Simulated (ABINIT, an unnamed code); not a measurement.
# Ag (Silver): electron-phonon coupling, part 4 of 7

Wanted: the coupling constant λ of Ag (Silver) at ambient pressure.

ABINIT 10.8.3; DFT PBE, scalar-relativistic, plane waves, PseudoDojo norm-conserving pseudopotentials.

So far. Step 4 (Ground state): The cell stands at -1.8 GPa: the relaxation ran with a smoothed and higher cutoff, and the difference is a stress of the finite basis. Step 7 (Dispersion): All branches are real along the path. The relaxed cell has a = 4.150 Å (conventional setting).

### 8. Density of states

Sums over the zone need many more wavevectors than were solved, so the interpolation is sampled on a dense mesh.

File anaddb.abi:

```
ddb_filepath "all_DDB"
output_file "anaddb.abo"
outdata_prefix "anaddb"
ifcflag 1
ngqpt 4 4 4
nqshft 1
q1shft 0.0 0.0 0.0
asr 1
chneut 0
dipdip 0
dipquad 0
quadquad 0
prtdos 2
ng2qpt 19 19 19
dosdeltae 4.5563e-06
ntemper 11
temperinc 100.0
tempermin 0.0
```

On the command line:

```sh
OMP_NUM_THREADS=1 anaddb anaddb.abi > anaddb.log
```

Numbers of over 12 decimals in the logs are rounded to 6 here.

anaddb.abo, the main output file:

```text
[banners, grids, parts of the stress and lines that vanish by symmetry left out]
-outvars_anaddb: echo values of input variables ----------------------

 Flags :
     ifcflag         1
 Miscellaneous information :
         asr         1
      chneut         0
 Interatomic Force Constants Inputs :
      dipdip         0
     dipquad         0
    quadquad         0
      ifcana         0
      ifcout         0
 Description of grid 1 :
        brav         1
       ngqpt         4         4         4
      nqshft         1
      q1shft
                     0.00000000E+00  0.00000000E+00  0.00000000E+00
 Phonon DOS information :
   dosdeltae  4.55630000E-06
    dossmear  4.55633525E-06
 Description of grid 2 (Fourier interp. or BZ sampling):
      ng2qpt        19        19        19
      ngrids         4
      q2shft         0.00000000E+00  0.00000000E+00  0.00000000E+00

================================================================================

 read the DDB information and perform some checks

  ==== Info on the Cryst% object ====
 Real(R)+Recip(G) space primitive vectors, cartesian coordinates (Bohr,Bohr^-1):
 R(1)=  0.0000000  3.9207314  3.9207314  G(1)= -0.1275272  0.1275272  0.1275272
 R(2)=  3.9207314  0.0000000  3.9207314  G(2)=  0.1275272 -0.1275272  0.1275272
 R(3)=  3.9207314  3.9207314  0.0000000  G(3)=  0.1275272  0.1275272 -0.1275272
 Unit cell volume ucvol=  1.2054002E+02 bohr^3
 Angles (23,13,12)=  6.00000000E+01  6.00000000E+01  6.00000000E+01 degrees
 Time-reversal symmetry is present
 Reduced atomic positions [iatom, xred, symbol]:
    1)    0.0000000  0.0000000  0.0000000  Ag

 DDB file with 8 blocks has been read.

================================================================================

 Calculation of the interatomic forces

       Homogeneous q point set in the B.Z.
 Grid q points  :       64
  1)   0.00000000E+00  0.00000000E+00  0.00000000E+00
  2)   2.50000000E-01  0.00000000E+00  0.00000000E+00
  3)   5.00000000E-01  0.00000000E+00  0.00000000E+00
  4)  -2.50000000E-01  0.00000000E+00  0.00000000E+00
  5)   0.00000000E+00  2.50000000E-01  0.00000000E+00
  6)   2.50000000E-01  2.50000000E-01  0.00000000E+00
  7)   5.00000000E-01  2.50000000E-01  0.00000000E+00
  8)  -2.50000000E-01  2.50000000E-01  0.00000000E+00
  9)   0.00000000E+00  5.00000000E-01  0.00000000E+00
 10)   2.50000000E-01  5.00000000E-01  0.00000000E+00
 11)   5.00000000E-01  5.00000000E-01  0.00000000E+00
 12)  -2.50000000E-01  5.00000000E-01  0.00000000E+00
 13)   0.00000000E+00 -2.50000000E-01  0.00000000E+00
 14)   2.50000000E-01 -2.50000000E-01  0.00000000E+00
[...]
58)   2.50000000E-01  5.00000000E-01 -2.50000000E-01
 59)   5.00000000E-01  5.00000000E-01 -2.50000000E-01
 60)  -2.50000000E-01  5.00000000E-01 -2.50000000E-01
 61)   0.00000000E+00 -2.50000000E-01 -2.50000000E-01
 62)   2.50000000E-01 -2.50000000E-01 -2.50000000E-01
 63)   5.00000000E-01 -2.50000000E-01 -2.50000000E-01
 64)  -2.50000000E-01 -2.50000000E-01 -2.50000000E-01

 The interatomic forces have been obtained

================================================================================

 Calculation of phonon density of states

 Average speed of sound partial sums:     0.9894052682E-03 (at units)
-                                   =           2.1645 [km/s]

 Debye frequency from partial sums:     0.7806939160E-03 (Ha)
-                                 =     0.5136719206E+01 (THz)
-Debye temperature from partial sums:     0.2465236407E+03 (K)

 Average speed of sound:     0.9592617713E-03 (at units)
-                      =           2.0986 [km/s]

 Debye frequency from DOS:     0.7569090774E-03 (Ha)
-                        =     0.4980222486E+01 (THz)
-Debye temperature from DOS:     0.2390129827E+03 (K)

-
```

This step gave:

* share of modes beyond 3i cm⁻¹ on the dense interpolated mesh: 0
* zero-point energy per atom: 18.83 meV
* heat capacity at 300 K: 24.42 J/(mol atoms K)
* vibrational entropy at 300 K: 44.60 J/(mol atoms K)

Tetrahedra. Phonon density of states against wavenumber; read off at these points:

| wavenumber (cm⁻¹) | phonon density of states (1/cm⁻¹/cell) |
| --- | --- |
| 0.0 | 0 |
| 5.0 | 3.0e-5 |
| 10.0 | 1.3e-4 |
| 15.0 | 6.5e-4 |
| 20.0 | 0.00107 |
| 25.0 | 0.00198 |
| 30.0 | 0.0027 |
| 35.0 | 0.00391 |
| 40.0 | 0.00519 |
| 45.0 | 0.00692 |
| 50.0 | 0.00892 |
| 55.0 | 0.0115 |
| 60.0 | 0.0150 |
| 65.0 | 0.0199 |
| 70.0 | 0.0301 |
| 75.0 | 0.0359 |
| 80.0 | 0.0372 |
| 85.0 | 0.0384 |
| 90.0 | 0.0395 |
| 95.0 | 0.0402 |
| 97.0 | 0.0410 |
| 100.0 | 0.0338 |
| 105.0 | 0.0259 |
| 110.0 | 0.0236 |
| 115.0 | 0.0217 |
| 120.0 | 0.0192 |
| 125.0 | 0.0112 |
| 130.0 | 0.00936 |
| 135.0 | 0.0331 |
| 140.0 | 0.0501 |
| 144.0 | 0.0548 |
| 145.0 | 0.0414 |
| 150.0 | 0.0207 |
| 155.0 | 0.00654 |
| 160.0 | 0 |

Harmonic thermodynamic functions per atom, summed over the density of states scaled to three modes an atom; melting is ignored. Thermodynamic functions:

| T (K) | F_vib (meV/atom) | S (J/mol-atom/K) | C_V (J/mol-atom/K) |
| --- | --- | --- | --- |
| 0 | 18.83 | 0 | 0 |
| 50 | 17.69 | 7.141 | 13.13 |
| 100 | 10.74 | 19.18 | 20.76 |
| 200 | -17.99 | 34.81 | 23.78 |
| 300 | -59.47 | 44.6 | 24.42 |
| 400 | -109.5 | 51.66 | 24.64 |
| 500 | -166 | 57.17 | 24.75 |
| 600 | -227.7 | 61.69 | 24.81 |
| 700 | -293.7 | 65.52 | 24.84 |
| 800 | -363.3 | 68.84 | 24.87 |
| 900 | -436.2 | 71.77 | 24.88 |
| 1000 | -512 | 74.39 | 24.89 |

At 300 K the heat capacity has reached 98 % of the Dulong-Petit value.

### 9. Levels on a dense mesh

The coupling is a sum over pairs of states at the Fermi level and needs a much denser mesh than the density does.

File nscf.abi:

```
# bands on a dense mesh
iscf -2
getden_filepath "gso_DEN"
tolwfr 1.0d-16
nbdbuf 2
prtwf 1

# basis, mesh and filling
ecut 37.0
ngkpt 24 24 24
nshiftk 1
shiftk 0.0 0.0 0.0
istwfk *1
occopt 7
tsmear 0.01
nband 16
nstep 100
diemac 1000000.0
prtebands 0
prtgsr 0

# cell and atoms
acell 5.544751474 5.544751474 5.544751474
rprim 
    0.0 0.7071067812 0.7071067812
    0.7071067812 0.0 0.7071067812
    0.7071067812 0.7071067812 0.0
ntypat 1
znucl 47
natom 1
typat 1
xred 
    0.0 0.0 0.0
pp_dirpath "./pseudo"
pseudos "Ag.upf"
```

On the command line:

```sh
OMP_NUM_THREADS=1 mpirun -n 8 abinit nscf.abi > nscf.log
```

nscf.abo, the main output file:

```text
[banners, grids, parts of the stress and lines that vanish by symmetry left out]
- input  file    -> nscf.abi
- output file    -> nscf.abo
- root for input  files -> nscfi
[...]
Symmetries : space group Fm -3 m (#225); Bravais cF (face-center cubic)
[...]
mpw =        1316          nfft =       32768          nkpt =         413
[...]
== DATASET  1 ==================================================================
[...]
cutoff_energies: {ecut:  37.0, pawecutdg:  -1.0, }
[...]
-outvars: echo values of variables after computation
            acell      5.5447514740E+00  5.5447514740E+00  5.5447514740E+00 Bohr
================================================================================
```

(Continued in part 5 of 7.)

[Host names and launcher messages were left out of these logs when they were recorded.]

[Logs are printed without paths, hosts, clocks, repeated set-up lines and the standing remarks that a program may print on its own settings, such as how far it seeks lower states.]

[Hosts, paths, dates, database ids (printed as entryN), source tags and the programs' standing remarks are cut or masked in the printed files.]
